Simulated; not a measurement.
# H_i (4-fold void) in MgS (F-43m), charge +1, part 2 of 2

One charge state (+1) of a hydrogen interstitial in MgS (F-43m), run in a cell of 54 host atoms with 1 H put in.

Plane-wave PAW DFT, PBEsol; relaxation and single points of a defect supercell at fixed charge in a uniform background.

So far. Step 2 (Relaxation, PBEsol): Among the atoms that came to bonding distance: S24–H55 1.37 Å (from 2.83).

## Step 3: Single point

Level of this step: plane-wave PAW DFT, PBEsol; single point of a charged defect supercell on the structure relaxed with PBEsol.

The relaxed structure is kept and the sampling changed to a 2×2×2 shifted mesh. This run also reports how far each state near the gap is spread.

The sampling is now a 2×2×2 shifted mesh.

Contents of qp1.point/input.yaml:

```yaml
crystal:
  checkpoint: "../qp1.relax_smeared.run"
  host: checkpoint
total_charge: 1
basis:
  ecutwfc: 420
  xc_grid: 2
hamiltonian:
  xc: pbesol
kpoints:
  mp_grid: { grid: [2, 2, 2], shift: [0.5, 0.5, 0.5] }
scf:
  occupations: { method: fermi_dirac, width: 0.01 }
  max_iter: 60
output:
  forces: true
  eigenvalues: true
  charged_corrections:
    epsilon: 4.14
    static_epsilon: 6.69
    defect_position: [0.25, 0.25, 0.916667]
  eigenstates: { localisation: true }
  populations: true
  band_densities: [{ bands: [v1, v1] }, { bands: [c1, c1] }]
  write_density: true
  write_potential: true
  volumetric_format: npy
checkpoint:
  read: "../qp1.relax_smeared.run"
  write: "../qp1.point.run"
  compress: false
  write_wavefunctions: false
  write_every: 100000
```

Launch:

```
$ dft run input.yaml --threads 4 --pin off --max-ram 7536MiB --backend cpu --events-out ev --progress --plain --runs-dir out
```

Numbers of over 12 decimals in the logs are rounded to 6 here.

What it wrote:

```text
[...]
crystal.checkpoint: the structure is that of <dir>, a `relax` run, at its step 19: its result, under pbesol at a charge of 1 e; 55 atoms read, 0 with a starting moment; crystal.structure_sha256 for this input is
[...]
Crystal: 55 atoms, lattice volume = 1218.435 Å³
Basis set: ecut = 420 eV, 23589 PW (Γ), exchange–correlation on 162×162×162 points (8 copies of the dense FFT grid, shifted against one another)
Bands: 271, of which v1, the nominal top of the filled ones, is band 216 counted from 1 (215 counted from 0)
Symmetry: 1 space group operations
[...]
k-points: 4 of 8 (time reversal used)
[...]
iter 1 solved again at ethr=2.22e-5 eV; its pass at ethr=3.10e-3 eV (dr2=9.60e-2 eV) is discarded
[...]
SCF iter   7: F=-75613.051326 eV  HF=-75613.051326 eV  |F-HF|=1.27e-9  |Δ(HF+E_count)|=   6.31e-8  Δρ=6.91e-7  dr2=5.32e-9  ethr=2.31e-11  ⟨swp⟩=16.8  Hψ=8213  notcnv=0
SCF 1 converged in 7 iterations: F = -75613.051326 eV  dr2 = 5.32e-9
[...]
SCF converged after 7 iterations
Free energy (F): -75613.051326 eV
[...]
Internal energy: -75613.051326 eV  (E = F + TS)
E sigma→0 (E₀):  -75613.051326 eV
Fermi energy:    4.903031 eV
[...]
--- Forces (eV/Å), atoms counted from 1 ---
  atom   1  Mg    -0.00030187     0.00027232     0.00529712
  atom   2  S      0.00785345    -0.03142036    -0.00756023
  [... 4 atoms left out ...]
  atom   7  Mg    -0.00555409     0.00012621    -0.00000838
  atom   8  S      0.00495151     0.00081178     0.00105394
  [... 3 atoms left out ...]
  atom  12  S      0.00785376    -0.00782327    -0.03144493
  [... 6 atoms left out ...]
  atom  19  Mg    -0.01652156    -0.00398116     0.01593782
  atom  20  S      0.01440054    -0.00288320     0.00310750
  [... 3 atoms left out ...]
  atom  24  S     -0.16183501     0.16167420     0.16130767
  atom  25  Mg    -0.00776418    -0.00202544    -0.00215096
  [... 3 atoms left out ...]
  atom  29  Mg    -0.01644528     0.01632104    -0.00331144
  [... 25 atoms left out ...]
  atom  55  H      0.08194915    -0.08214674    -0.08255795
  max |Σ_I F_I| component: 6.09e-6 eV/Å
--- Charged-cell corrections in eV (Makov–Payne, q = +1.000 e, ε = 4.140 of the electrons, 6.690 with the ions) ---
[...]
E_corr1          = +0.470284  (monopole, q²α_M/2εL)
  F Makov-Payne    = n/a  (the rows are of the electrons' constant alone; dft place-levels tells what screens the charge)
[...]
--- Band table (eV) ---
[...]
[... further k-points left out ...]
--- Löwdin populations: 55 sites ---
  site symbol       q [e]
     0     Mg      8.5898
     1      S      7.2705
  [... 4 atoms left out ...]
     6     Mg      8.5899
     7      S      7.2740
  [... 3 atoms left out ...]
    11      S      7.2704
  [... 6 atoms left out ...]
    18     Mg      8.5867
    19      S      7.2725
  [... 3 atoms left out ...]
    23      S      6.7725
    24     Mg      8.5884
  [... 3 atoms left out ...]
    28     Mg      8.5866
  [... 25 atoms left out ...]
    54      H      0.8588
  spilling = 0.007782 (of n_electrons = 432.000000)
--- Band densities, each state counted as filled ---
  window                                       electrons  max residual (eV)  cut levels
  bands: [v1, v1]                               2.000000             2.0e-9           0
  bands: [c1, c1]                               2.000000             2.9e-4           0
```

The job ended after 48 s (4 threads of Intel Xeon Platinum 8488C (Sapphire Rapids), shared host; peak memory 5.4 GiB; 2.9 min of CPU time).

In the SCF lines HF is the Harris–Foulkes energy and dr2 the Hartree energy of the density residual, in eV; the loop may stop once dr2 is under the threshold and the program's other checks hold. Hψ counts applications of the Hamiltonian.

Under PBEsol at a 2×2×2 shifted mesh the largest force component on this structure is 0.16 eV/Å, so it isn't at rest in these settings.

From eigenstates.tsv, first k-point; energies on the run's zero. The participation number counts the atoms that a state is spread over, of 55; bands count from 0.

```
spin  band  energy (eV)  occupation  participation  largest share on  share
both   210        2.893        2.00           25.9               S34   0.09
both   211        2.899        2.00           28.9               S46   0.05
both   212        2.960        2.00           32.8               S38   0.05
both   213        2.964        2.00           32.2                S8   0.05
both   214        3.118        2.00           28.5                S8   0.06
both   215        3.120        2.00           27.6               S26   0.06
both   216        6.680        0.00           25.3              Mg41   0.12
both   217        7.023        0.00           16.3              Mg41   0.15
both   218        7.395        0.00           44.3              Mg41   0.07
both   219        7.449        0.00           49.6              Mg19   0.03
both   220        7.479        0.00           51.2              Mg33   0.03
```

Under PBEsol at the first k-point of a 2×2×2 shifted mesh, the highest filled state is spread over 28 of 55 atoms, and the lowest empty one, 3.56 eV above it, is spread over 25 of 55 atoms.

Löwdin populations of the atoms near the centre, and their excess over far atoms of the same element, which can also hold differences between inequivalent host sites (the log counts sites from 0):

```
atom  distance from the centre (Å)  electrons  excess
 H55                          2.27      0.859       -
 Mg7                          2.46      8.590   0.000
Mg25                          2.50      8.588  -0.001
Mg19                          2.51      8.587  -0.003
Mg29                          2.52      8.587  -0.003
 S24                          2.60      6.773  -0.500
  S2                          2.81      7.271  -0.002
 S12                          2.81      7.270  -0.002
```

Smooth density of the highest filled band in the bc plane at fractional x = 0.250, through the centre, with atoms of H within 0.45 Å of it.

Values in units of 1e-3 Å⁻³, 13 rows by 16 columns, each cell a mean:
```
0.3 0.3 0.1 0.0 0.1 0.6 1.0 0.4 0.0 0.0 0.4 1.1 0.7 0.1 0.0 0.1
0.1 0.1 0.1 0.0 0.0 0.1 0.2 0.3 0.1 0.0 0.0 0.1 0.3 0.2 0.0 0.0
0.1 0.1 0.4 0.1 0.1 0.1 0.2 0.5 0.4 0.1 0.2 0.1 0.4 0.5 0.2 0.2
0.7 0.3 0.1 0.1 0.2 0.7 0.4 0.1 0.1 0.1 0.9 1.0 0.2 0.1 0.1 0.3
0.4 0.4 0.1 0.0 0.1 0.4 0.5 0.2 0.0 0.0 0.4 1.0 0.5 0.1 0.0 0.1
0.1 0.2 0.2 0.0 0.0 0.0 0.1 0.2 0.1 0.0 0.0 0.2 0.4 0.2 0.0 0.0
0.1 0.3 0.6 0.2 0.1 0.2 0.2 0.5 0.3 0.0 0.1 0.2 1.0 1.1 0.3 0.1
0.8 0.2 0.3 0.3 0.6 1.8 0.7 0.2 0.2 0.1 0.6 0.5 0.3 0.7 0.3 0.5
1.3 0.6 0.1 0.1 0.4 2.2 2.1 0.4 0.1 0.1 0.6 1.2 0.3 0.1 0.1 0.4
0.2 0.2 0.1 0.0 0.0 0.2 0.4 0.2 0.1 0.0 0.1 0.2 0.1 0.0 0.0 0.0
0.0 0.2 0.4 0.1 0.1 0.1 0.4 0.9 0.5 0.1 0.1 0.1 0.3 0.3 0.1 0.0
0.2 0.1 0.5 0.3 0.4 0.9 0.3 0.7 0.8 0.2 0.9 0.6 0.2 0.4 0.2 0.2
0.8 0.3 0.1 0.1 0.6 2.6 1.9 0.3 0.2 0.2 1.8 2.8 0.7 0.1 0.1 0.3
```
Columns run along b (12.0 Å), rows up along c (12.0 Å). Atoms in or near the plane, at fractional coordinates: H at (0.14, 0.81).

Smooth density of the lowest empty band in the bc plane at fractional x = 0.250, through the centre, with atoms of H within 0.45 Å of it.

Ten steps, logarithmic in the rise over the least value, from '0' (0.00 Å⁻³) to '9' (0.16 Å⁻³), each cell a mean:
```
1110010111100001111111100001111111
1111111111100000111111110000111111
1234432111100000011111111000011111
1247875211100000001111111000001111
1136997421000000000111111000000111
1113677521000000000001111000000011
1111234321100011000000000000000111
0011111111110011111111000001111111
1111111111111111111111100001111111
1101111111111111111111110000111111
1100001111111000111111110000011111
1100000011110000001111110000001111
1100000000110000000011110000000011
0000000000000000000000000000000000
0000111000000000000110000000000000
0001111111100000111111100001111110
1001111111110000111111110001111111
1000111111110000011111111001111111
1000011111110000001111111000111111
1000000111110000000111110000011111
1100000011110000000001110000000111
1100000000000000000000000000000111
0000000000000000000000000000000111
1000000000000000111111000000011111
```
Columns run along b (12.0 Å), rows up along c (12.0 Å). Atoms in or near the plane, at fractional coordinates: H at (0.14, 0.81).

Electrostatic potential energy in the bc plane at fractional x = 0.250, through the centre, with atoms of H within 0.45 Å of it. With pseudopotentials it is smooth inside the atoms' cores, unlike the true potential.

Ten even steps from '0' (-4.7 eV) to '9' (8.9 eV), each cell a mean:
```
6545789999864346789998753457899987
8777889999988777899999887778899999
9887788999999999999999999999999999
9873147899999999999998999999999999
8874002788778899999987778999999877
5677523677644679999875446799998754
0247888887520146899874101478998741
0015789988630004689986300157898752
3224789999864223678998653357899876
7666789999987666788999887778899988
9888999999999988899999999999999999
9999999999999999999988999999999988
7899999988778999999987778999999877
4578999986545689999875445799999764
0036899986410257999974101478999852
1014789997520036899986300157899874
5434689999864346789998753357899987
8777789999987777899999887778899998
9999999999999999999999999999999989
8999999999899999999998999999998888
6789999987778999999987778999998765
1368999986544689999875446799998742
0025899986410257999974101478999751
1014789998520036899986300257999874
```
Columns run along b (12.0 Å; values clipped at the 3rd and 97th percentile), rows up along c (12.0 Å). Atoms in or near the plane, at fractional coordinates: H at (0.14, 0.81).

From the caveats of place-levels on the PBEsol run of this state at a 2×2×2 shifted mesh, each cut to its opening words:

- charge +1: it parts from the run at its places by a charge that spreads by about 3.4 Å along one vector (1.7 Å or more is wide), by its potential at epsilon 4.14, taken [...]
- charge +1: the far atoms show a dipole or second moment of the defect's charge, for which the correction takes or leaves out 0.189 eV: further moments aren't read, and [...]
- charge +1: its displacements don't fall off away from the defect: farther atoms stand 0.021 Å off the host's places

## Step 4: Results

```
charge                                                                 : +1
total moment                                                           : none, the run has no spin polarisation
energy gained in the first finished relaxation of this state as set up : 2.98 eV, from the start as set up
largest displacement from the places given at the start                : 2.27 Å
neighbours of H55                                                      : S 1.37, Mg 2.64, Mg 2.64, Mg 2.65, S 2.77, S 2.77, S 2.77 Å
highest filled state at the first k-point                              : spread over 28 of 55 atoms
lowest empty state at the first k-point                                : 3.56 eV above it, spread over 25 of 55 atoms
```

**Reading.** At charge +1 the cell relaxes by 2.98 eV from its start (a figure that depends in part on that start) in its first finished relaxation; after the last one (PBEsol) atoms stand up to 2.27 Å from the places given at the start; at the first k-point the highest filled state is spread over 28 of 55 atoms and the lowest empty one lies 3.56 eV above it. place-levels (PBEsol) holds charge +1 at 0 μB. The energy fell by 2.982 eV from the randomly displaced start; against the sites as typed, H55 ends farthest off, by 2.27 Å, once the mean shift is taken out. H55 ends 2.27 Å from where it was put, so the defect's name tells the start alone. Against a neutral run at the same places, place-levels reads the difference in charge as wide (3.38 Å where it is widest against the cell, wide from 1.70 Å); the carrier so read can be that of either run. Limits: PBEsol makes the gap too small and tends to spread out bound carriers; force components of up to 0.16 eV/Å remain in a run at the final settings.

[Logs are printed without paths, hosts, clocks, repeated set-up lines and the standing remarks that a program may print on its own settings, such as how far it seeks lower states.]

[Hosts, paths, dates, database ids (printed as entryN), source tags and the programs' standing remarks are cut or masked in the printed files.]

[A defect's name tells the site on which it was built; relaxed atoms can leave that site.]

[For some hosts the program warned that the k-mesh of the response run may be too coarse for force constants and the static dielectric constant; such warnings are not shown here.]
